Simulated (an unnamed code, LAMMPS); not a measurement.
**A frame of liquid (Rb,Li,Cs)(I,F) from 1400 K (76 atoms): where an added charge goes**

Does an extra electron or hole in a frame of liquid (Rb,Li,Cs)(I,F) from 1400 K (76 atoms) stay spread out, or do the atoms trap it?

Main program and level: unnamed code; Kohn-Sham DFT, RPBE, PAW (set soft_2), plane waves.

## Step 1: Set-up

The cell holds 76 atoms: 20 Rb, 8 Li, 10 Cs, 26 I and 12 F. Cell: a = 15.864 Å, b = 15.864 Å, c = 15.864 Å, α = 90.0°, β = 90.0°, γ = 90.0°. 76 atoms (20 Rb, 8 Li, 10 Cs, 26 I, 12 F) placed at random at 2.75 g/cm³, melted at 1800 K for 10 ps at fixed volume with the Lennard-Jones and Coulomb ion parameters for SPC/E (Joung and Cheatham, J. Phys. Chem. B 112, 9020 (2008)), full charges. Snapshot at the end of a hold of 20 ps at 1400 K and fixed volume.

What the set-up can't give: The starting topology of bonds comes from the classical model, and needn't be the one that DFT or experiment would give. The ion parameters were fitted for water, not for melts, so the starting structure of this cell may lie well off the real melt's. Sampling is at Γ alone, for a cell whose shortest periodic width is 16 Å. The levels lack spin–orbit coupling, which is large for the heavy elements here. The liquid is relaxed first, so the results are those of a frozen frame at zero temperature.

## Step 2: Single point at the start

The forces at the start show how far the geometry lies from a minimum of this functional.

The input, input.yaml:

```yaml
crystal:
  lattice:
    - [15.864, 0.0, 0.0]
    - [0.0, 15.864, 0.0]
    - [0.0, 0.0, 15.864]
  atoms:
    - { symbol: Rb, position: [0.97205, 0.10935, 0.04862] }
    - { symbol: Rb, position: [0.31978, 0.18466, 0.15372] }
    - { symbol: Rb, position: [0.09845, 0.32012, 0.95295] }
    - { symbol: Rb, position: [0.60546, 0.96934, 0.99618] }
    - { symbol: Rb, position: [0.89964, 0.66956, 0.96079] }
    - { symbol: Rb, position: [0.09442, 0.71695, 0.2952] }
    - { symbol: Rb, position: [0.77493, 0.27142, 0.90644] }
    - { symbol: Rb, position: [0.72243, 0.99502, 0.26121] }
    - { symbol: Rb, position: [0.0539, 0.83192, 0.61426] }
    - { symbol: Rb, position: [0.6889, 0.94617, 0.74551] }
    - { symbol: Rb, position: [0.97765, 0.04814, 0.32703] }
    - { symbol: Rb, position: [0.2983, 0.94775, 0.31321] }
    - { symbol: Rb, position: [0.6815, 0.79199, 0.45307] }
    - { symbol: Rb, position: [0.88276, 0.37982, 0.59692] }
    - { symbol: Rb, position: [0.53855, 0.51485, 0.33258] }
    - { symbol: Rb, position: [0.62548, 0.13427, 0.51515] }
    - { symbol: Rb, position: [0.21275, 0.44824, 0.27626] }
    - { symbol: Rb, position: [0.44827, 0.37663, 0.52897] }
    - { symbol: Rb, position: [0.47323, 0.83069, 0.48737] }
    - { symbol: Rb, position: [0.94752, 0.08713, 0.79498] }
    - { symbol: Li, position: [0.05274, 0.86021, 0.14344] }
    - { symbol: Li, position: [0.52157, 0.84387, 0.22035] }
    - { symbol: Li, position: [0.04686, 0.84537, 0.90522] }
    - { symbol: Li, position: [0.9183, 0.32077, 0.24042] }
    - { symbol: Li, position: [0.13993, 0.00321, 0.23124] }
    - { symbol: Li, position: [0.38852, 0.68762, 0.26892] }
    - { symbol: Li, position: [0.25131, 0.9448, 0.07539] }
    - { symbol: Li, position: [0.75557, 0.64545, 0.15753] }
    - { symbol: Cs, position: [0.63938, 0.58957, 0.70912] }
    - { symbol: Cs, position: [0.60944, 0.7289, 0.01321] }
    - { symbol: Cs, position: [0.6424, 0.4965, 0.01488] }
    - { symbol: Cs, position: [0.37979, 0.99045, 0.80237] }
    - { symbol: Cs, position: [0.37626, 0.29508, 0.89207] }
    - { symbol: Cs, position: [0.2664, 0.58814, 0.62213] }
    - { symbol: Cs, position: [0.79474, 0.5655, 0.34164] }
    - { symbol: Cs, position: [0.25787, 0.64036, 0.97227] }
    - { symbol: Cs, position: [0.61992, 0.27861, 0.20828] }
    - { symbol: Cs, position: [0.19088, 0.14939, 0.50448] }
    - { symbol: I, position: [0.89206, 0.69172, 0.56904] }
    - { symbol: I, position: [0.41976, 0.15499, 0.60571] }
    - { symbol: I, position: [0.76818, 0.12485, 0.096] }
    - { symbol: I, position: [0.24662, 0.09615, 0.9626] }
    - { symbol: I, position: [0.42888, 0.5664, 0.16453] }
    - { symbol: I, position: [0.96058, 0.42572, 0.38636] }
    - { symbol: I, position: [0.42676, 0.30054, 0.32826] }
    - { symbol: I, position: [0.38256, 0.84584, 0.10978] }
    - { symbol: I, position: [0.7973, 0.20069, 0.32986] }
    - { symbol: I, position: [0.21956, 0.81477, 0.86929] }
    - { symbol: I, position: [0.54873, 0.6296, 0.51685] }
    - { symbol: I, position: [0.43172, 0.5208, 0.79047] }
    - { symbol: I, position: [0.65586, 0.39253, 0.48443] }
    - { symbol: I, position: [0.88642, 0.8425, 0.29648] }
    - { symbol: I, position: [0.5072, 0.99619, 0.32414] }
    - { symbol: I, position: [0.08934, 0.52484, 0.07327] }
    - { symbol: I, position: [0.70979, 0.16351, 0.743] }
    - { symbol: I, position: [0.23514, 0.84568, 0.51279] }
    - { symbol: I, position: [0.18031, 0.33571, 0.72201] }
    - { symbol: I, position: [0.76464, 0.47552, 0.84326] }
    - { symbol: I, position: [0.12287, 0.23616, 0.18877] }
    - { symbol: I, position: [0.89181, 0.88194, 0.85936] }
    - { symbol: I, position: [0.27071, 0.60235, 0.38901] }
    - { symbol: I, position: [0.00234, 0.04486, 0.56169] }
    - { symbol: I, position: [0.79089, 0.42202, 0.1597] }
    - { symbol: I, position: [0.54482, 0.24415, 0.00663] }
    - { symbol: F, position: [0.03708, 0.80479, 0.01796] }
    - { symbol: F, position: [0.59088, 0.86911, 0.86405] }
    - { symbol: F, position: [0.91896, 0.18215, 0.91865] }
    - { symbol: F, position: [0.74684, 0.64446, 0.0341] }
    - { symbol: F, position: [0.24235, 0.02589, 0.16478] }
    - { symbol: F, position: [0.66208, 0.6313, 0.24236] }
    - { symbol: F, position: [0.15301, 0.04436, 0.35707] }
    - { symbol: F, position: [0.16529, 0.87248, 0.20403] }
    - { symbol: F, position: [0.46614, 0.77349, 0.31601] }
    - { symbol: F, position: [0.04839, 0.98695, 0.14159] }
    - { symbol: F, position: [0.60971, 0.90308, 0.57474] }
    - { symbol: F, position: [0.62199, 0.82594, 0.15281] }
kpoints:
  mp_grid: { grid: [1, 1, 1] }
hamiltonian:
  xc: rpbe
scf:
  occupations: { method: fermi_dirac, width: 0.121 }
output:
  forces: true
```

The run is started by

```
> dft run input.yaml --threads 4 --pin off --max-ram 15872MiB --backend cpu --events-out ev --progress --plain --runs-dir out
```

Numbers of over 12 decimals in the logs are rounded to 6 here.

Output:

```text
band count auto-derived: 493 (N_el = 820.0; filled up to band 410; 486 by the electrons, moments and atoms)
Engine: dft, aarch64-unknown-linux-gnu
Pseudopotentials: kind: paw
Pseudopotential: Rb, paw, valence charge 9, recommended cutoff 420 eV (normal), Rb.paw
Pseudopotential: Li, paw, valence charge 3, recommended cutoff 420 eV (normal), Li.paw
Pseudopotential: Cs, paw, valence charge 9, recommended cutoff 420 eV (normal), Cs.paw
Pseudopotential: I, paw, valence charge 17, recommended cutoff 420 eV (normal), I.paw
Pseudopotential: F, paw, valence charge 7, recommended cutoff 420 eV (normal), F.paw
[... 5 lines on functional and potentials left out ...]
Crystal: 76 atoms, lattice volume = 3992.437 Å³
Basis set: ecut = 420 eV, 78205 PW (Γ), exchange–correlation on 216×216×216 points (8 copies of the dense FFT grid, shifted against one another)
Bands: 493, of which v1, the nominal top of the filled ones, is band 410 counted from 1 (409 counted from 0)
Symmetry: 1 space group operations
Space group: P1 (ITA 1), of the structure as read, at distance tolerance 1.6e-4 Å
k-points: 1
[... 15 lines on functional and potentials left out ...]
Initial density: superposition of atomic densities (neutral atoms: chi_scale 0, normalization atom), corrected by the library's trained network
Initial wavefunctions: pseudopotential atomic-orbital guess
Functional: x = rpbe, c = pbe(β = 0.066725)
SCF iter   1: F=—  HF=-329325.803787 eV  |F-HF|=—  |Δ(HF+E_count)|=         —  Δρ=1.97e-3  dr2=3.51e-1  ethr=1.77e-3  ⟨swp⟩=10.0  Hψ=2439  notcnv=0
preconditioner: auto → Resta (q_TF=auto, 2.096 Å⁻¹)  ε∞=2.4  [insulator: Δε(μ)=2.856 eV  Ē_g=10.551 eV  σ=0.121 eV  W_gap=1.00  n_scr=618 (ndim 8)  ℏωp=12.6 eV  f_vac=0.308  D(μ)=0.00/eV (n_scr^D=0)  ε∞_Penn≈2.4]
SCF iter   2: F=—  HF=-329325.723904 eV  |F-HF|=—  |Δ(HF+E_count)|=   7.99e-2  Δρ=1.09e-3  dr2=6.69e-2  ethr=4.28e-5  ⟨swp⟩=3.0  Hψ=894  notcnv=0
SCF iter   3: F=—  HF=-329325.715342 eV  |F-HF|=—  |Δ(HF+E_count)|=   8.56e-3  Δρ=6.91e-4  dr2=2.22e-2  ethr=8.16e-6  ⟨swp⟩=2.0  Hψ=709  notcnv=0
SCF iter   4: F=—  HF=-329325.712377 eV  |F-HF|=—  |Δ(HF+E_count)|=   2.97e-3  Δρ=2.21e-4  dr2=2.62e-3  ethr=2.70e-6  ⟨swp⟩=2.0  Hψ=703  notcnv=0
SCF iter   5: F=—  HF=-329325.712647 eV  |F-HF|=—  |Δ(HF+E_count)|=   2.71e-4  Δρ=7.86e-5  dr2=3.11e-4  ethr=3.20e-7  ⟨swp⟩=2.0  Hψ=693  notcnv=0
SCF iter   6: F=—  HF=-329325.712771 eV  |F-HF|=—  |Δ(HF+E_count)|=   1.24e-4  Δρ=5.15e-5  dr2=8.05e-5  ethr=3.79e-8  ⟨swp⟩=2.0  Hψ=703  notcnv=0
SCF iter   7: F=—  HF=-329325.715457 eV  |F-HF|=—  |Δ(HF+E_count)|=   2.69e-3  Δρ=2.00e-5  dr2=1.28e-5  ethr=9.82e-9  ⟨swp⟩=2.0  Hψ=975  notcnv=0  defer=42
SCF iter   8: F=—  HF=-329325.715461 eV  |F-HF|=—  |Δ(HF+E_count)|=   4.57e-6  Δρ=4.89e-6  dr2=1.15e-6  ethr=1.56e-9  ⟨swp⟩=2.0  Hψ=703  notcnv=0  defer=42
SCF iter   9: F=—  HF=-329325.715463 eV  |F-HF|=—  |Δ(HF+E_count)|=   1.22e-6  Δρ=3.89e-6  dr2=4.24e-7  ethr=1.40e-10  ⟨swp⟩=2.0  Hψ=716  notcnv=0  defer=42
SCF iter  10: F=-329325.715463 eV  HF=-329325.715463 eV  |F-HF|=2.33e-10  |Δ(HF+E_count)|=  4.66e-10  Δρ=8.87e-7  dr2=3.19e-8  ethr=1.22e-11  ⟨swp⟩=3.0  Hψ=1873  notcnv=0
SCF 1 converged in 10 iterations: F = -329325.715463 eV  dr2 = 3.19e-8
  greatest PAW one-centre occupation: 1.000 electrons in one spin orbital (limit 2), on the Li atom at site 23 (counted from 0), in its partial waves of l = 0
SCF converged after 10 iterations
Free energy (F): -329325.715463 eV
Harris-Foulkes:  -329325.715463 eV  (|F-HF|=2.33e-10)
Internal energy: -329325.715353 eV  (E = F + TS)
E sigma→0 (E₀):  -329325.715408 eV
Entropy (-TS):   -0.000110 eV (-0.001 meV/atom)
Fermi energy:    2.679399 eV
--- Per-component energies (eV) ---
  E_band       = -15403.620816
  E_kinetic    = 12847.959644
  E_local      = -104237.513192  (includes V_loc(G=0)·N_el)
  E_nonlocal   = 1970.796839
  E_hartree    = 47697.105189
  E_xc         = -8785.639720
  E_vxc        = -8718.060059  (∫ρ·V_xc dr)
  E_paw        = -231307.665763  (= ΣΔE_a)
  E_vpaw       = -12661.046331  (= ΣTr[D̂ρ^β])
  E_aug_tail   = 0.024252  (compensation charges beyond the density's cutoff)
  E_ewald      = -47507.067414
  E_core_change = -3.715189  (= ΣΔE_core)
  E_smearing   = -0.000110  (= −TS)
  E_closure    = 0.000000  (closes the sum)
  Σ components = -329325.715463   (vs F -329325.715463, Δ=0.00e0)
--- Forces (eV/Å), atoms counted from 1 ---
  atom   1  Rb     0.57011265    -0.48742332     0.44750602
  atom   2  Rb     0.47154557    -0.47362201     0.12379648
  atom   3  Rb    -0.14872263    -0.05918126    -0.05391025
  atom   4  Rb     0.00172697     0.14944206     0.26239534
  atom   5  Rb     0.24683043    -0.01280432     0.03668509
  atom   6  Rb     0.12498109     0.24698749     0.08357982
  atom   7  Rb     0.10701438    -0.21189120     0.64235843
  atom   8  Rb    -0.09279681    -0.23971130    -0.10483884
  atom   9  Rb    -0.34064201     0.13930436     0.25704211
  atom  10  Rb    -0.21826736    -0.49972732    -0.38486314
  atom  11  Rb     0.17757473     0.14494563     0.15717824
  atom  12  Rb    -0.28576920    -0.17909987    -0.05964693
  atom  13  Rb     0.49743733     0.26837836     0.11069221
  atom  14  Rb    -0.12396829     0.00194652    -0.07236665
[...]
atom  75  F      0.22281283    -0.13221887    -0.14860663
  atom  76  F     -0.33169191     0.64065718     0.20901656
  max |Σ_I F_I| component: 5.29e-5 eV/Å
```

Run time: 48 s. Hardware: 4 threads of Arm Neoverse V2, shared host; peak memory 5.1 GiB; 3.2 min of CPU time.

The column dr2 measures how far the density is from self-consistency, as an energy; F and HF (Harris–Foulkes) agree once it is small.

The r.m.s. force at the start is 0.40 eV/Å.

[end of part 1 of 4]

[Logs are printed without paths, hosts, clocks, repeated set-up lines and the standing remarks that a program may print on its own settings, such as how far it seeks lower states.]

[Hosts, paths, dates, database ids (printed as entryN), source tags and the programs' standing remarks are cut or masked in the printed files.]
